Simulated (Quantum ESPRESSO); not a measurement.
## Zr (Zirconium): phonons by level of theory

Wanted: the same phonon run on Zr (Zirconium) at several levels.

Method: DFT LDA, scalar-relativistic, plane waves, PseudoDojo norm-conserving pseudopotentials, in Quantum ESPRESSO 7.5.

**1. The structure**

It takes space group P6_3/mmc (No. 194, hexagonal). Conventional cell: a = 3.232 Å, b = 3.232 Å, c = 5.147 Å, α = 90.00°, β = 90.00°, γ = 120.00°. Nearest to Zr lie 12 Zr at 3.18 to 3.23 Å.

**2. A first look**

A cheap run with smearing and empty bands tells whether the crystal has a gap, which decides between fixed occupations and smearing later on.

The input, probe.in:

```
&CONTROL
  calculation = 'scf'
  prefix      = 'x'
  outdir      = './tmp'
  pseudo_dir  = './pseudo'
  tprnfor     = .true.
  tstress     = .true.
  verbosity   = 'high'
/
&SYSTEM
  ibrav       = 4
  celldm(1)   = 6.10759483
  celldm(3)   = 1.59251238
  nat         = 2
  ntyp        = 1
  ecutwfc     = 70.0
  occupations = 'smearing'
  smearing    = 'gaussian'
  degauss     = 0.01
/
&ELECTRONS
  conv_thr         = 1.0d-07
  mixing_beta      = 0.7
  electron_maxstep = 100
/
ATOMIC_SPECIES
 Zr     91.2240  Zr.upf
ATOMIC_POSITIONS crystal
 Zr     0.333333330   0.666666670   0.250000000
 Zr     0.666666670   0.333333330   0.750000000
K_POINTS automatic
 6 6 4 0 0 0
```

Command:

```sh
$ OMP_NUM_THREADS=1 mpirun -n 4 pw.x -nk 4 -in probe.in > probe.out
```

Log:

```text
[banners, grids, parts of the stress and lines that vanish by symmetry left out]
Program PWSCF v.7.5
     bravais-lattice index     =            4
     lattice parameter (alat)  =       6.1076  a.u.
[...]
kinetic-energy cutoff     =      70.0000  Ry
     charge density cutoff     =     280.0000  Ry
     scf convergence threshold =      1.0E-07
[...]
Exchange-correlation= SLA  PW   NOGX NOGC
                           (   1   4   0   0   0   0   0)
[...]
24 Sym. Ops., with inversion, found (12 have fractional translation)
[...]
(     0          1          0      )
                  (     0          0          1      )
[...]
(  0.0000000  1.0000000  0.0000000 )
                  (  0.0000000  0.0000000  1.0000000 )
[...]
(     0         -1          0      )       (  0.0000000 )
[...]
(  0.0000000  0.0000000  1.0000000 )
[...]
(    -1          0          0      )
                  (     0          0          1      )
[...]
( -0.8660254 -0.5000000  0.0000000 )
                  (  0.0000000  0.0000000  1.0000000 )
[...]
number of k points=    21  Gaussian smearing, width (Ry)=  0.0100
[...]
End of self-consistent calculation
[...]
the Fermi energy is    13.8892 ev
!    total energy              =    -202.73145823 Ry
[...]
convergence has been achieved in   5 iterations
[...]
atom    1 type  1   force =     0.00000000    0.00000000    0.00000000
     atom    2 type  1   force =    -0.00000000   -0.00000000    0.00000000
[...]
Total force =     0.000000     Total SCF correction =     0.000000
[...]
total   stress  (Ry/bohr**3)                   (kbar)     P=      -61.76
[...]
XML data file, charge density, pseudopotentials, collected wavefunctions

   JOB DONE.
```

The job ended after 4.3 s (4 MPI ranks of Arm Neoverse V1, shared host; 17 s of CPU time).

Numbers from this step:

| Item | Value |
| --- | --- |
| volume per atom | 23.28 Å³ |
| pressure | -6.176 GPa |
| gap on the k-mesh | 0 eV |

No gap opens on this mesh, so smearing is kept; the start stands at -6.2 GPa.

**3. Relaxation**

The relaxation runs at a cutoff a fifth above that of the response, since stress converges more slowly with the basis than frequencies do. Forces and stress are brought to rest with tight thresholds.

The input, relax.in:

```
&CONTROL
  calculation   = 'vc-relax'
  prefix        = 'x'
  outdir        = './tmp'
  pseudo_dir    = './pseudo'
  tprnfor       = .true.
  tstress       = .true.
  forc_conv_thr = 2.0d-05
  etot_conv_thr = 1.0d-07
  nstep         = 40
/
&SYSTEM
  ibrav       = 4
  celldm(1)   = 6.10759483
  celldm(3)   = 1.59251238
  nat         = 2
  ntyp        = 1
  ecutwfc     = 84
  occupations = 'smearing'
  smearing    = 'mv'
  degauss     = 0.02
/
&ELECTRONS
  conv_thr         = 1.0d-11
  mixing_beta      = 0.7
  electron_maxstep = 100
/
&IONS
/
&CELL
  press_conv_thr = 0.2
/
ATOMIC_SPECIES
 Zr     91.2240  Zr.upf
ATOMIC_POSITIONS crystal
 Zr     0.333333330   0.666666670   0.250000000
 Zr     0.666666670   0.333333330   0.750000000
K_POINTS automatic
 15 15 8 0 0 0
```

Command:

```sh
$ OMP_NUM_THREADS=1 mpirun -n 4 pw.x -nk 4 -in relax.in > relax.out
```

Log:

```text
[banners, grids, parts of the stress and lines that vanish by symmetry left out]
[banner, memory and clock lines left out]
Program PWSCF v.7.5

[...]
kinetic-energy cutoff     =      84.0000  Ry
     charge density cutoff     =     336.0000  Ry
     scf convergence threshold =      1.0E-11
[...]
energy convergence thresh.=      1.0E-07
     force convergence thresh. =      2.0E-05
     press convergence thresh. =      2.0E-01
     Exchange-correlation= SLA  PW   NOGX NOGC
                           (   1   4   0   0   0   0   0)
[...]
24 Sym. Ops., with inversion, found (12 have fractional translation)
[...]
number of k points=   135  Marzari-Vanderbilt smearing, width (Ry)=  0.0200
[...]
End of self-consistent calculation
[...]
the Fermi energy is    13.8260 ev
!    total energy              =    -202.73160691 Ry
[...]
convergence has been achieved in   8 iterations
[...]
atom    1 type  1   force =     0.00000000    0.00000000    0.00000000
     atom    2 type  1   force =    -0.00000000   -0.00000000    0.00000000
     Total force =     0.000000     Total SCF correction =     0.000000
[...]
total   stress  (Ry/bohr**3)                   (kbar)     P=      -60.73
[...]
number of bfgs steps    =   0
[...]
CELL_PARAMETERS (alat=  6.10759483)
[...]
ATOMIC_POSITIONS (crystal)
Zr               0.3333333300        0.6666666700        0.2500000000
Zr               0.6666666700        0.3333333300        0.7500000000
[...]
New effective cutoffs (rho, wfc):  342.89   85.80
[...]
End of self-consistent calculation
[...]
the Fermi energy is    14.3412 ev
!    total energy              =    -202.73470297 Ry
[...]
convergence has been achieved in   6 iterations
[...]
atom    1 type  1   force =    -0.00000000    0.00000000    0.00000000
     atom    2 type  1   force =     0.00000000   -0.00000000    0.00000000
     Total force =     0.000000     Total SCF correction =     0.000000
[...]
total   stress  (Ry/bohr**3)                   (kbar)     P=      -33.09
[...]
number of bfgs steps    =   1
[...]
CELL_PARAMETERS (alat=  6.10759483)
[...]
ATOMIC_POSITIONS (crystal)
Zr               0.3333333300        0.6666666700        0.2500000000
Zr               0.6666666700        0.3333333300        0.7500000000
[...]
New effective cutoffs (rho, wfc):  351.72   88.04
[...]
End of self-consistent calculation
[...]
the Fermi energy is    14.9596 ev
!    total energy              =    -202.73587994 Ry
[...]
convergence has been achieved in   7 iterations
[...]
atom    1 type  1   force =     0.00000000    0.00000000    0.00000000
     atom    2 type  1   force =     0.00000000    0.00000000    0.00000000
     Total force =     0.000000     Total SCF correction =     0.000000
[...]
total   stress  (Ry/bohr**3)                   (kbar)     P=        2.82
[...]
number of bfgs steps    =   2
[...]
CELL_PARAMETERS (alat=  6.10759483)
[...]
ATOMIC_POSITIONS (crystal)
[...]
New effective cutoffs (rho, wfc):  351.43   87.99
[...]
End of self-consistent calculation
[...]
the Fermi energy is    14.9190 ev
!    total energy              =    -202.73590358 Ry
[...]
atom    2 type  1   force =     0.00000000    0.00000000   -0.00000000
     Total force =     0.000000     Total SCF correction =     0.000000
[...]
total   stress  (Ry/bohr**3)                   (kbar)     P=       -1.39
[...]
number of bfgs steps    =   5
[...]
New effective cutoffs (rho, wfc):  353.13   88.54
[...]
the Fermi energy is    14.9168 ev
!    total energy              =    -202.73595214 Ry
[...]
convergence has been achieved in   5 iterations
[...]
atom    1 type  1   force =    -0.00000000    0.00000000   -0.00000000
     atom    2 type  1   force =     0.00000000   -0.00000000    0.00000000
     Total force =     0.000000     Total SCF correction =     0.000000
[...]
total   stress  (Ry/bohr**3)                   (kbar)     P=       -0.48
[...]
number of bfgs steps    =   6
[...]
New effective cutoffs (rho, wfc):  353.25   88.57
[...]
the Fermi energy is    14.9241 ev
!    total energy              =    -202.73595235 Ry
[...]
convergence has been achieved in   5 iterations
[...]
atom    1 type  1   force =     0.00000000    0.00000000    0.00000000
     atom    2 type  1   force =     0.00000000    0.00000000    0.00000000
     Total force =     0.000000     Total SCF correction =     0.000000
[...]
total   stress  (Ry/bohr**3)                   (kbar)     P=       -0.05
[...]
number of bfgs steps    =   7
[...]
CELL_PARAMETERS (alat=  6.10759483)
[...]
ATOMIC_POSITIONS (crystal)
[...]
New effective cutoffs (rho, wfc):  353.25   88.57
[...]
End of self-consistent calculation
[...]
the Fermi energy is    14.9248 ev
!    total energy              =    -202.73595236 Ry
[...]
convergence has been achieved in   4 iterations
[...]
atom    1 type  1   force =     0.00000000   -0.00000000   -0.00000000
     atom    2 type  1   force =    -0.00000000    0.00000000   -0.00000000
     Total force =     0.000000     Total SCF correction =     0.000000
[...]
total   stress  (Ry/bohr**3)                   (kbar)     P=       -0.00
[...]
bfgs converged in   9 scf cycles and   8 bfgs steps
[...]
End of BFGS Geometry Optimization
     Final enthalpy           =    -202.7359523571 Ry
     File ./tmp/x.bfgs deleted, as requested
[...]
CELL_PARAMETERS (alat=  6.10759483)
[...]
ATOMIC_POSITIONS (crystal)
Zr               0.3333333300        0.6666666700        0.2500000000
Zr               0.6666666700        0.3333333300        0.7500000000
[...]
Final scf calculation at the relaxed structure.
[...]
kinetic-energy cutoff     =      84.0000  Ry
     charge density cutoff     =     336.0000  Ry
     scf convergence threshold =      1.0E-13
[...]
press convergence thresh. =      2.0E-01
     Exchange-correlation= SLA  PW   NOGX NOGC
                           (   1   4   0   0   0   0   0)
[...]
24 Sym. Ops., with inversion, found (12 have fractional translation)
[...]
number of k points=   135  Marzari-Vanderbilt smearing, width (Ry)=  0.0200
[...]
c_bands:  1 eigenvalues not converged
     c_bands:  1 eigenvalues not converged
     c_bands:  1 eigenvalues not converged
     c_bands:  1 eigenvalues not converged
     c_bands:  1 eigenvalues not converged
     c_bands:  1 eigenvalues not converged
     c_bands:  1 eigenvalues not converged
[...]
End of self-consistent calculation
[...]
the Fermi energy is    14.9248 ev
!    total energy              =    -202.73594383 Ry
[...]
convergence has been achieved in  10 iterations
[...]
atom    1 type  1   force =     0.00000000    0.00000000    0.00000000
     atom    2 type  1   force =     0.00000000    0.00000000    0.00000000
     Total force =     0.000000     Total SCF correction =     0.000000
[...]
total   stress  (Ry/bohr**3)                   (kbar)     P=       -0.03
[...]
XML data file, charge density, pseudopotentials, collected wavefunctions
```

Elapsed: 4.2 min, on 4 MPI ranks; 17 min of CPU time.

Relaxation path:

| step | energy less that of the first step (eV) | largest force (eV/Å) | pressure (GPa) | volume (Å³) |
| --- | --- | --- | --- | --- |
| 1 | 0.0000 | 0.0000 | -6.07 | 46.56 |
| 2 | -0.0421 | 0.0000 | -3.31 | 45.13 |
| 3 | -0.0581 | 0.0000 | 0.28 | 43.53 |
| 4 | -0.0585 | 0.0000 | 0.03 | 43.63 |
| 5 | -0.0588 | 0.0000 | -0.13 | 43.68 |
| 6 | -0.0591 | 0.0000 | -0.14 | 43.66 |
| 7 | -0.0591 | 0.0000 | -0.05 | 43.62 |
| 8 | -0.0591 | 0.0000 | -0.01 | 43.60 |
| 9 | -0.0591 | 0.0000 | 0.00 | 43.60 |
| 10 | -0.0590 | 0.0000 | 0.00 | 43.60 |

| conventional cell, symmetrised | before | after | change |
| --- | --- | --- | --- |
| a (Å) | 3.232 | 3.147 | -2.6 % |
| b (Å) | 3.232 | 3.147 | -2.6 % |
| c (Å) | 5.147 | 5.082 | -1.3 % |
| volume (Å³/atom) | 23.28 | 21.80 | -6.4 % |

The relaxed structure:

```xyz
2
Lattice="3.1475 0.0000 0.0000 -1.5737 2.7258 0.0000 0.0000 0.0000 5.0818" Properties=species:S:1:pos:R:3 pbc="T T T"
Zr    0.0000    1.8172    1.2705
Zr    1.5737    0.9086    3.8114
```

The last row of the table of steps is pw.x's closing run on a basis chosen anew for the final cell, so its energy can jump.

Read from the output:

| Item | Value |
| --- | --- |
| volume per atom | 21.80 Å³ |
| pressure | -0.003000 GPa |

The volume changes by -6.4 % from the cell with which this run began.

**4. Ground state**

The response is built on this ground state, so it is converged far tighter than an energy would need. Smearing stays on, as the first look found no gap above 0.3 eV.

The input, scf.in:

```
&CONTROL
  calculation = 'scf'
  prefix      = 'x'
  outdir      = './tmp'
  pseudo_dir  = './pseudo'
  tprnfor     = .true.
  tstress     = .true.
/
&SYSTEM
  ibrav       = 4
  celldm(1)   = 5.94787789
  celldm(3)   = 1.61457605
  nat         = 2
  ntyp        = 1
  ecutwfc     = 70.0
  occupations = 'smearing'
  smearing    = 'mv'
  degauss     = 0.02
/
&ELECTRONS
  conv_thr         = 1.0d-12
  mixing_beta      = 0.7
  electron_maxstep = 100
/
ATOMIC_SPECIES
 Zr     91.2240  Zr.upf
ATOMIC_POSITIONS crystal
 Zr     0.333333333   0.666666667   0.250000000
 Zr     0.666666667   0.333333333   0.750000000
K_POINTS automatic
 15 15 8 0 0 0
```

Command:

```sh
$ OMP_NUM_THREADS=1 mpirun -n 4 pw.x -nk 4 -in scf.in > scf.out
```

Log:

```text
[banners, grids, parts of the stress and lines that vanish by symmetry left out]
[banner, memory and clock lines left out]
Program PWSCF v.7.5

[...]
kinetic-energy cutoff     =      70.0000  Ry
     charge density cutoff     =     280.0000  Ry
     scf convergence threshold =      1.0E-12
[...]
Exchange-correlation= SLA  PW   NOGX NOGC
                           (   1   4   0   0   0   0   0)
[...]
24 Sym. Ops., with inversion, found (12 have fractional translation)
[...]
number of k points=   135  Marzari-Vanderbilt smearing, width (Ry)=  0.0200
[...]
c_bands:  1 eigenvalues not converged
[...]
End of self-consistent calculation
[...]
the Fermi energy is    14.9248 ev
!    total energy              =    -202.73589519 Ry
[...]
convergence has been achieved in   9 iterations
[...]
atom    1 type  1   force =     0.00000000    0.00000000    0.00000000
     atom    2 type  1   force =     0.00000000    0.00000000    0.00000000
     Total force =     0.000000     Total SCF correction =     0.000000
[...]
total   stress  (Ry/bohr**3)                   (kbar)     P=       -0.00
[...]
XML data file, charge density, pseudopotentials, collected wavefunctions
```

It took 22 s on 4 MPI ranks.

This step gave:

```yaml
pressure: 0 GPa
```

The cell stands at 0 GPa, close enough for phonons.

(Part 1 of 4 ends here.)

[Host names and launcher messages were left out of these logs when they were recorded.]

[Logs are printed without paths, hosts, clocks, repeated set-up lines and the standing remarks that a program may print on its own settings, such as how far it seeks lower states.]

[Hosts, paths, dates, database ids (printed as entryN), source tags and the programs' standing remarks are cut or masked in the printed files.]
